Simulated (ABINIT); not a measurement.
# NaF (Villiaumite): Bethe-Salpeter spectra with ABINIT, part 2 of 3

How far does the k mesh set the exciton binding of NaF (Villiaumite)?

ABINIT 10.8.3; PBE and many-body steps on it, plane waves. Known limits of the many-body steps: not at the basis limit; bindings not settled in the k mesh.

So far. Step 5 (Excitons): The lowest state lies at 8.662 eV, 1.903 eV under the direct gap. Step 6 (Triplet (no exchange term)): The lowest triplet lies at 8.581 eV; without spin-orbit coupling triplets are dark, so no spectrum is read.

The database entry behind the starting cell differs from later determinations by our own check (0.1 to 0.3 % short, probably kX units), so it need not match the best structure at ambient conditions.

**7. Beyond Tamm-Dancoff**

Level of this step: Bethe-Salpeter equation on PBE with a scissors shift, plane waves, norm-conserving pseudopotentials (ABINIT).

File run.abi:

```
acell 3*1.0 Angstrom
rprim 
  0.000000000000 2.310000000000 2.310000000000
  2.310000000000 0.000000000000 2.310000000000
  2.310000000000 2.310000000000 0.000000000000
ntypat 2
znucl 11 9
natom 2
typat 1 2
xred 
  0.000000000000 0.000000000000 0.000000000000
  0.500000000000 0.500000000000 0.500000000000
pp_dirpath "pseudos"
pseudos "Na.upf, F.upf"
ecut 38
ngkpt 6 6 6
nshiftk 1
shiftk 0 0 0
kptopt 1
chksymbreak 0
istwfk *1
occopt 1
irdwfk 1
optdriver 99
bs_calctype 1
mbpt_sciss 4.175 eV
bs_loband 6
nband 10
bs_exchange_term 1
bs_coulomb_term 11
bs_coupling 1
bs_algorithm 1
bs_freq_mesh 0 15 0.1 eV
zcut 0.15 eV
ecuteps 4
ecutwfn 19
inclvkb 2
irdscr 1
indata_prefix "in"
outdata_prefix "out"
tmpdata_prefix "tmp"
```

Run with:

```console
$ OMP_NUM_THREADS=1 mpirun -n 4 abinit run.abi > log
```

Numbers of over 12 decimals in the logs are rounded to 6 here.

Log:

```text
.Version 10.8.3 of ABINIT. v10.8.2 released Aug 2026.

 Symmetries : space group Fm -3 m (#225); Bravais cF (face-center cubic)
[... echo of the input left out ...]
== DATASET  1 ==================================================================
-   mpi_nproc: 4, omp_nthreads: 1 (-1 if OMP is not activated)

--- !DatasetInfo
iteration_state: {dtset: 1, }
dimensions: {natom: 2, nkpt: 16, mband: 10, nsppol: 1, nspinor: 1, nspden: 1, mpw: 680, }
cutoff_energies: {ecut:  19.0, pawecutdg:  -1.0, }
electrons: {nelect:   1.60000000E+01, charge:   0.00000000E+00, occopt:   1.00000000E+00, tsmear:   1.00000000E-02, }

 Exciton: Calculation of dielectric properties by solving the Bethe-Salpeter equation
 in frequency domain and reciprocal space on a transitions basis set.
 Based on a program developed by L. Reining, V. Olevano, F. Sottile,
 S. Albrecht, and G. Onida. Incorporated in ABINIT by M. Giantomassi.

.Using double precision arithmetic ; gwpc =  8

[... cell and pseudopotentials left out ...]
--------------------------------------------------------------------------------

 ==== K-mesh for the wavefunctions ====
 Number of points in the irreducible wedge :    16
[... list of points left out ...]
 Together with 48 symmetry operations and time-reversal symmetry
 yields   216 points in the full Brillouin Zone.

 ==== Q-mesh for the screening function ====
 Number of points in the irreducible wedge :    16
[... list of points left out ...]
 Together with 48 symmetry operations and time-reversal symmetry
 yields   216 points in the full Brillouin Zone.

 vcoul_init : cutoff-mode = AUXILIARY_FUNCTION
 q-points for optical limit:   1
     1)      0.000010    0.000020    0.000030
 setmesh: FFT mesh size selected  =    18x   18x   18
[...]
q = (  0.000000  0.000000  0.802233) [r.l.u.]
 q = ( -0.000000  0.694754  0.694754) [r.l.u.]
 q = (  0.694754  0.000000  0.694754) [r.l.u.]
 q = (  0.694754  0.694754  0.000000) [r.l.u.]
 Number of electrons calculated from density =   15.9561; Expected =   16.0000
 average of density, n =  0.095910
 r_s =    1.3552
 omega_plasma =   29.8736 [eV]

. Writing resonant excitonic Hamiltonian on file out_BSR; file size=   0.01 [Gb].
. Writing coupling excitonic Hamiltonian on file out_BSC; file size=   0.01 [Gb].
. Direct diagonalization of the full excitonic Hamiltonian, Matrix size= 2592
. Using LAPACK sequential version to solve FHv = ev with H positive definite.
 First excitonic eigenvalue:    8.66 [eV].
 Last  excitonic eigenvalue:   22.05 [eV].

 GW  direct gap      10.56  0.00 [eV]
 EXC direct gap       8.66  0.00 [eV]
 EXC binding energy   1.90  0.00 [eV]

 Excitonic eigenvalues up to the GW energy gap [eV]
*** (  8.66  0.00)
*** (  8.67  0.00)
*** (  8.68  0.00)
[...]
*** ( 10.55  0.00)
*** ( 10.55  0.00)

 Macroscopic dielectric function:
 omega [eV] <KS_RPA_nlf>  <GW_RPA_nlf>  <BSE>
   0.0000   1.4818   0.0000   1.3467   0.0000   1.4554   0.0000
   0.1000   1.4819   0.0001   1.3467   0.0000   1.4554   0.0001
   0.2000   1.4820   0.0003   1.3467   0.0001   1.4555   0.0002
[...]
0.8000   1.4848   0.0011   1.3477   0.0004   1.4579   0.0010
   0.9000   1.4856   0.0013   1.3480   0.0004   1.4586   0.0011

 Writing KS-RPA macroscopic dielectric function without local fields to file: out_RPA_NLF_MDF
 Writing GW-RPA macroscopic dielectric function without local fields to file: out_GW_NLF_MDF
 Writing EXC Macroscopic dielectric function to file: out_EXC_MDF

== END DATASET(S) ==============================================================
================================================================================

 -outvars: echo values of variables after computation  --------
           etotal      0.0000000000E+00
            nband          10
             nkpt          16
          spgroup         225
 [... the other variables as echoed above ...]

 Calculation completed.
```

Elapsed: 1.9 min, on 4 MPI ranks of Intel Xeon Platinum 8488C (Sapphire Rapids), shared host; peak memory 0.55 GiB; 7.7 min of CPU time.

Numbers from this step:

* direct gap of the transition levels: 10.57 eV
* transitions in the window: 1296
* lowest state: 8.66 eV
* binding of the lowest state below the direct gap: 1.905 eV
* Coulomb term of one mesh cell: 1.301 eV

The binding is 1.5 times the screened Coulomb term of one mesh cell (1.30 eV), so it is not shown settled.

The lowest state lies at 8.660 eV, 1.905 eV under the direct gap.

The ε₂ has structure finer than the step of the table below, so its rows give means over 0.5 eV, whole bins alone (the curve runs from 0 to 15 eV). Peaks (eV: height): BSE 8.70: 4.86, 9.60: 1.44, 11.30: 1.23, 13.20: 1.71; no electron-hole interaction 11.60: 1.13, 12.90: 0.946, 13.60: 2.11; Kohn-Sham, no shift 7.40: 1.17, 8.80: 0.952, 9.50: 2.24, 11.50: 1.59, 12.60: 1.03, 14.00: 1.92, 14.90: 1.19.

Mean over the three Cartesian directions of q; broadening 0.15 eV; transition window only. Limits: finite bands, cutoff and mesh; exciton not shown settled in the k mesh. ε₂ against photon energy; means over each step:

```tsv
photon energy (eV)	BSE	no electron-hole interaction	Kohn-Sham, no shift
0.5	6.1e-4	2.2e-4	7.0e-4
1.0	0.00124	4.7e-4	0.00142
1.5	0.00189	7.3e-4	0.00220
2.0	0.00263	9.8e-4	0.00310
2.5	0.00345	0.00126	0.00410
3.0	0.00442	0.00156	0.00532
3.5	0.00562	0.00190	0.00687
4.0	0.00709	0.00224	0.00893
4.5	0.00903	0.00266	0.0119
5.0	0.0116	0.00310	0.0168
5.5	0.0154	0.00370	0.0267
6.0	0.0212	0.00434	0.0739
6.5	0.0310	0.00514	0.186
7.0	0.0502	0.00615	0.278
7.5	0.0981	0.00748	0.946
8.0	0.301	0.00923	0.512
8.5	2.52	0.0118	0.500
9.0	1.42	0.0157	0.710
9.5	0.923	0.0230	1.46
10.0	0.366	0.0454	0.361
10.5	0.224	0.178	0.618
11.0	0.699	0.165	1.33
11.5	0.616	0.781	1.36
12.0	0.405	0.721	0.473
12.5	0.376	0.353	0.841
13.0	0.808	0.740	0.866
13.5	0.817	1.31	0.959
14.0	0.499	0.643	1.73
14.5	0.743	0.413	1.23
```

**8. Dielectric constant by perturbation theory**

ε∞ sets how strongly the crystal screens. Perturbation theory gives it with local fields and without a sum over empty bands.

This step: DFT, PBE, linear response to an electric field, plane waves, norm-conserving pseudopotentials.

File run.abi:

```
acell 3*1.0 Angstrom
rprim 
  0.000000000000 2.310000000000 2.310000000000
  2.310000000000 0.000000000000 2.310000000000
  2.310000000000 2.310000000000 0.000000000000
ntypat 2
znucl 11 9
natom 2
typat 1 2
xred 
  0.000000000000 0.000000000000 0.000000000000
  0.500000000000 0.500000000000 0.500000000000
pp_dirpath "pseudos"
pseudos "Na.upf, F.upf"
ecut 38
ngkpt 8 8 8
nshiftk 1
shiftk 0.5 0.5 0.5
chksymbreak 0
ndtset 3
nband 8
occopt 1
istwfk *1
nstep 60
tolwfr1 1e-18
iscf2 -3
rfelfd2 2
kptopt2 2
getwfk2 1
tolwfr2 1e-18
rfelfd3 3
kptopt3 2
getwfk3 1
getddk3 2
tolvrs3 1e-08
rfdir 1 1 1
nqpt2 1
nqpt3 1
qpt 0 0 0
prtwf3 0
prtden 0
optforces1 0
optstress1 0
kptopt1 1
indata_prefix "in"
outdata_prefix "out"
tmpdata_prefix "tmp"
```

Log:

```text
.Version 10.8.3 of ABINIT. v10.8.2 released Aug 2026.

 DATASET    1 : space group Fm -3 m (#225); Bravais cF (face-center cubic)
[... echo of the input left out ...]
== DATASET  1 ==================================================================
-   mpi_nproc: 4, omp_nthreads: 1 (-1 if OMP is not activated)

--- !DatasetInfo
iteration_state: {dtset: 1, }
dimensions: {natom: 2, nkpt: 60, mband: 8, nsppol: 1, nspinor: 1, nspden: 1, mpw: 1879, }
cutoff_energies: {ecut:  38.0, pawecutdg:  -1.0, }
[...]
(from electric field response)
   if specified in the inputs, charge neutrality has been imposed
     j1       j2             matrix element
  dir pert dir pert     real part    imaginary part

[...]
2    2   3    4        -0.0000000000         0.0000000000
   3    2   3    4        -1.0123553207         0.0000000000

== END DATASET(S) ==============================================================
================================================================================

 -outvars: echo values of variables after computation  --------
          spgroup         225
 [... the other variables as echoed above ...]

 Calculation completed.
```

Wall time 1.7 min (4 MPI ranks); peak memory 0.52 GiB.

The field response gives a mean ε∞ of 1.88, which the model screening below takes as its input.

**9. Model screening**

This step: Bethe-Salpeter equation on PBE with a scissors shift, plane waves, norm-conserving pseudopotentials.

File run.abi:

```
acell 3*1.0 Angstrom
rprim 
  0.000000000000 2.310000000000 2.310000000000
  2.310000000000 0.000000000000 2.310000000000
  2.310000000000 2.310000000000 0.000000000000
ntypat 2
znucl 11 9
natom 2
typat 1 2
xred 
  0.000000000000 0.000000000000 0.000000000000
  0.500000000000 0.500000000000 0.500000000000
pp_dirpath "pseudos"
pseudos "Na.upf, F.upf"
ecut 38
ngkpt 6 6 6
nshiftk 1
shiftk 0 0 0
kptopt 1
chksymbreak 0
istwfk *1
occopt 1
irdwfk 1
optdriver 99
bs_calctype 1
mbpt_sciss 4.175 eV
bs_loband 6
nband 10
bs_exchange_term 1
bs_coulomb_term 21
bs_coupling 0
bs_algorithm 2
bs_freq_mesh 0 17 0.1 eV
zcut 0.15 eV
ecuteps 4
ecutwfn 19
inclvkb 2
mdf_epsinf 1.88
irdden 1
bs_haydock_niter 300
bs_haydock_tol -0.02 0
indata_prefix "in"
outdata_prefix "out"
tmpdata_prefix "tmp"
```

Log:

```text
.Version 10.8.3 of ABINIT. v10.8.2 released Aug 2026.

 Symmetries : space group Fm -3 m (#225); Bravais cF (face-center cubic)
[... echo of the input left out ...]
== DATASET  1 ==================================================================
-   mpi_nproc: 4, omp_nthreads: 1 (-1 if OMP is not activated)

--- !DatasetInfo
iteration_state: {dtset: 1, }
dimensions: {natom: 2, nkpt: 16, mband: 10, nsppol: 1, nspinor: 1, nspden: 1, mpw: 680, }
cutoff_energies: {ecut:  19.0, pawecutdg:  -1.0, }
[...]
0.1000   1.4819   0.0001   1.3467   0.0000   1.4503   0.0001
   0.2000   1.4820   0.0003   1.3467   0.0001   1.4505   0.0002
[...]
0.8000   1.4848   0.0011   1.3477   0.0004   1.4528   0.0009
   0.9000   1.4856   0.0013   1.3480   0.0004   1.4534   0.0010

== END DATASET(S) ==============================================================
================================================================================

 -outvars: echo values of variables after computation  --------
           etotal      0.0000000000E+00
            nband          10
             nkpt          16
          spgroup         225
 [... the other variables as echoed above ...]

 Calculation completed.
```

The job ended after 20 s (4 MPI ranks; peak memory 0.33 GiB; 81 s of CPU time).

Numbers from this step:

* direct gap of the transition levels: 10.57 eV
* transitions in the window: 1296
* Coulomb term of one mesh cell: 1.249 eV

The ε₂ has structure finer than the step of the table below, so its rows give means over 0.5 eV, whole bins alone (the curve runs from 0 to 16.9 eV). Peaks (eV: height): BSE 8.80: 4.78, 9.70: 1.58, 11.30: 1.34, 13.30: 1.78, 15.90: 1.43; no electron-hole interaction 11.60: 1.13, 12.90: 0.946, 13.60: 2.11, 15.60: 1.57, 16.80: 1.03; Kohn-Sham, no shift 7.40: 1.17, 8.80: 0.952, 9.50: 2.24, 11.50: 1.59, 12.60: 1.03, 14.00: 1.92, 14.90: 1.19.

Mean over the three Cartesian directions of q; broadening 0.15 eV; transition window only. Limits: finite bands, cutoff and mesh; exciton not shown settled in the k mesh. ε₂ against photon energy; means over each step:

```tsv
photon energy (eV)	BSE	no electron-hole interaction	Kohn-Sham, no shift
0.5	5.8e-4	2.2e-4	7.0e-4
1.0	0.00117	4.7e-4	0.00142
1.5	0.0018	7.3e-4	0.00220
2.0	0.00251	9.8e-4	0.00310
2.5	0.00329	0.00126	0.00410
3.0	0.00420	0.00156	0.00532
3.5	0.00531	0.00190	0.00687
4.0	0.00668	0.00224	0.00893
4.5	0.00843	0.00266	0.0119
5.0	0.0108	0.00310	0.0168
5.5	0.0142	0.00370	0.0267
6.0	0.0192	0.00434	0.0739
6.5	0.0275	0.00514	0.186
7.0	0.0430	0.00615	0.278
7.5	0.0788	0.00748	0.946
8.0	0.204	0.00923	0.512
8.5	1.54	0.0118	0.500
9.0	2.21	0.0157	0.710
9.5	0.954	0.0230	1.46
10.0	0.524	0.0454	0.361
10.5	0.222	0.178	0.618
11.0	0.582	0.165	1.33
11.5	0.770	0.781	1.36
12.0	0.393	0.721	0.473
12.5	0.397	0.353	0.841
13.0	0.618	0.740	0.866
13.5	0.967	1.31	0.959
14.0	0.437	0.643	1.73
14.5	0.744	0.413	1.23
15.0	0.554	1.13	0.849
15.5	0.992	1.47	0.444
16.0	1.34	0.722	0.277
16.5	1.12	0.651	0.266
```

**10. Empty states on the mesh, 8×8×8 mesh, 22 bands**

This step: DFT, PBE, plane waves, norm-conserving pseudopotentials.

File run.abi:

```
acell 3*1.0 Angstrom
rprim 
  0.000000000000 2.310000000000 2.310000000000
  2.310000000000 0.000000000000 2.310000000000
  2.310000000000 2.310000000000 0.000000000000
ntypat 2
znucl 11 9
natom 2
typat 1 2
xred 
  0.000000000000 0.000000000000 0.000000000000
  0.500000000000 0.500000000000 0.500000000000
pp_dirpath "pseudos"
pseudos "Na.upf, F.upf"
ecut 38
ngkpt 8 8 8
nshiftk 1
shiftk 0.11 0.21 0.31
kptopt 3
chksymbreak 0
iscf -2
irdden 1
istwfk *1
nband 22
nbdbuf 4
tolwfr 1e-09
nstep 60
prtvol 0
indata_prefix "in"
outdata_prefix "out"
tmpdata_prefix "tmp"
```

Log:

```text
.Version 10.8.3 of ABINIT. v10.8.2 released Aug 2026.

 Symmetries : space group Fm -3 m (#225); Bravais cF (face-center cubic)
[... echo of the input left out ...]
== DATASET  1 ==================================================================
-   mpi_nproc: 4, omp_nthreads: 1 (-1 if OMP is not activated)

--- !DatasetInfo
iteration_state: {dtset: 1, }
dimensions: {natom: 2, nkpt: 512, mband: 22, nsppol: 1, nspinor: 1, nspden: 1, mpw: 1877, }
cutoff_energies: {ecut:  38.0, pawecutdg:  -1.0, }
[...]
-1.77829   -0.75248   -0.74505   -0.74504   -0.74369   -0.04968   -0.04900   -0.04897
   0.18746    0.64766    0.65537    0.65577    0.76754    0.83870    0.84291    0.94185
   0.94244    0.94417    1.19828    1.20073    1.20241    1.39963
 prteigrs : prtvol=0 or 1, do not print more k-points.

== END DATASET(S) ==============================================================
================================================================================

 -outvars: echo values of variables after computation  --------
            nband          22
             nkpt         512
          spgroup         225
 [... the other variables as echoed above ...]

 Calculation completed.
```

The job ended after 54 s (4 MPI ranks; peak memory 0.6 GiB).

Numbers from this step:

```yaml
gap: 6.434 eV
k_of_the_valence_top: 0.0138, 0.0263, 0.0388
k_of_the_conduction_bottom: 0.0138, 0.0263, 0.0388
least_direct_gap: 6.434 eV
k_points_computed: 512
lowest_point_of_the_top_converged_band_above_the_valence_top: 27.02 eV
```

On this mesh the gap is 6.434 eV.

**11. Denser, shifted k mesh (8×8×8)**

This step: Bethe-Salpeter equation on PBE with a scissors shift, plane waves, norm-conserving pseudopotentials.

Changes to run.abi since step 10:

```diff
@@ -20,10 +20,23 @@
 chksymbreak 0
-iscf -2
+istwfk *1
+occopt 1
+irdwfk 1
+optdriver 99
+bs_calctype 1
+mbpt_sciss 4.175 eV
+bs_loband 6
+nband 10
+bs_exchange_term 1
+bs_coulomb_term 21
+bs_coupling 0
+bs_algorithm 2
+bs_freq_mesh 0 17 0.1 eV
+zcut 0.15 eV
+ecuteps 3
+ecutwfn 19
+inclvkb 2
+mdf_epsinf 1.88
 irdden 1
-istwfk *1
-nband 22
-nbdbuf 4
-tolwfr 1e-09
-nstep 60
-prtvol 0
+bs_haydock_niter 300
+bs_haydock_tol -0.02 0
 indata_prefix "in"
```

Log:

```text
.Version 10.8.3 of ABINIT. v10.8.2 released Aug 2026.

 Symmetries : space group Fm -3 m (#225); Bravais cF (face-center cubic)
[... echo of the input left out ...]
== DATASET  1 ==================================================================
-   mpi_nproc: 4, omp_nthreads: 1 (-1 if OMP is not activated)

--- !DatasetInfo
iteration_state: {dtset: 1, }
dimensions: {natom: 2, nkpt: 512, mband: 10, nsppol: 1, nspinor: 1, nspden: 1, mpw: 670, }
cutoff_energies: {ecut:  19.0, pawecutdg:  -1.0, }
[...]
0.1000   1.4847   0.0001   1.3485   0.0000   1.4741   0.0001
   0.2000   1.4848   0.0003   1.3486   0.0001   1.4742   0.0003
[...]
0.8000   1.4876   0.0011   1.3495   0.0004   1.4768   0.0010
   0.9000   1.4884   0.0013   1.3498   0.0004   1.4776   0.0012

== END DATASET(S) ==============================================================
================================================================================

 -outvars: echo values of variables after computation  --------
           etotal      0.0000000000E+00
            nband          10
             nkpt         512
          spgroup         225
 [... the other variables as echoed above ...]

 Calculation completed.
```

Elapsed: 1.9 min, on 4 MPI ranks; peak memory 1.7 GiB.

This step gave:

- direct gap of the transition levels: 10.61 eV
- transitions in the window: 3072
- Coulomb term of one mesh cell: 0.9367 eV

**12. Empty states on the mesh, 12×12×12 mesh, 22 bands**

This step: DFT, PBE, plane waves, norm-conserving pseudopotentials.

File run.abi:

```
acell 3*1.0 Angstrom
rprim 
  0.000000000000 2.310000000000 2.310000000000
  2.310000000000 0.000000000000 2.310000000000
  2.310000000000 2.310000000000 0.000000000000
ntypat 2
znucl 11 9
natom 2
typat 1 2
xred 
  0.000000000000 0.000000000000 0.000000000000
  0.500000000000 0.500000000000 0.500000000000
pp_dirpath "pseudos"
pseudos "Na.upf, F.upf"
ecut 38
ngkpt 12 12 12
nshiftk 1
shiftk 0.11 0.21 0.31
kptopt 3
chksymbreak 0
iscf -2
irdden 1
istwfk *1
nband 22
nbdbuf 4
tolwfr 1e-09
nstep 60
prtvol 0
indata_prefix "in"
outdata_prefix "out"
tmpdata_prefix "tmp"
```

Log:

```text
.Version 10.8.3 of ABINIT. v10.8.2 released Aug 2026.

 Symmetries : space group Fm -3 m (#225); Bravais cF (face-center cubic)
[... echo of the input left out ...]
== DATASET  1 ==================================================================
-   mpi_nproc: 4, omp_nthreads: 1 (-1 if OMP is not activated)

--- !DatasetInfo
iteration_state: {dtset: 1, }
dimensions: {natom: 2, nkpt: 1728, mband: 22, nsppol: 1, nspinor: 1, nspden: 1, mpw: 1882, }
cutoff_energies: {ecut:  38.0, pawecutdg:  -1.0, }
[...]
-1.77829   -0.75183   -0.74504   -0.74503   -0.74437   -0.04923   -0.04892   -0.04891
   0.18662    0.65165    0.65523    0.65541    0.76283    0.84104    0.84295    0.94138
   0.94166    0.94246    1.19975    1.20085    1.20160    1.39746
 prteigrs : prtvol=0 or 1, do not print more k-points.

== END DATASET(S) ==============================================================
================================================================================

 -outvars: echo values of variables after computation  --------
            nband          22
             nkpt        1728
          spgroup         225
 [... the other variables as echoed above ...]

 Calculation completed.
```

The job ended after 3 min (4 MPI ranks; peak memory 1.4 GiB).

Numbers from this step:

- gap: 6.409 eV
- k of the valence top: 0.0092, 0.0175, 0.0258
- k of the conduction bottom: 0.0092, 0.0175, 0.0258
- least direct gap: 6.409 eV
- k points computed: 1728
- lowest point of the top converged band, above the valence top: 26.98 eV

On this mesh the gap is 6.409 eV.

(Part 2 of 3 ends here.)

[Paths, hosts, dates, memory and timing lines, banners, echoed tables and standing remarks are left out of the program output.]

[Logs are printed without paths, hosts, clocks, repeated set-up lines and the standing remarks that a program may print on its own settings, such as how far it seeks lower states.]

[Runs of the session that timed out or met a known fault of the program may be left out.]

[Hosts, paths, dates, database ids (printed as entryN), source tags and the programs' standing remarks are cut or masked in the printed files.]

[G0W0 gaps are taken among the corrected bands and points alone; a level outside them can change the order at an edge.]

[Where the unnamed code stands beside ABINIT at settings called matched, ABINIT's density can come from a denser mesh and the files from another edition; pairs whose starting gaps differed by over 0.03 eV were left out, so agreement reads better than it is.]
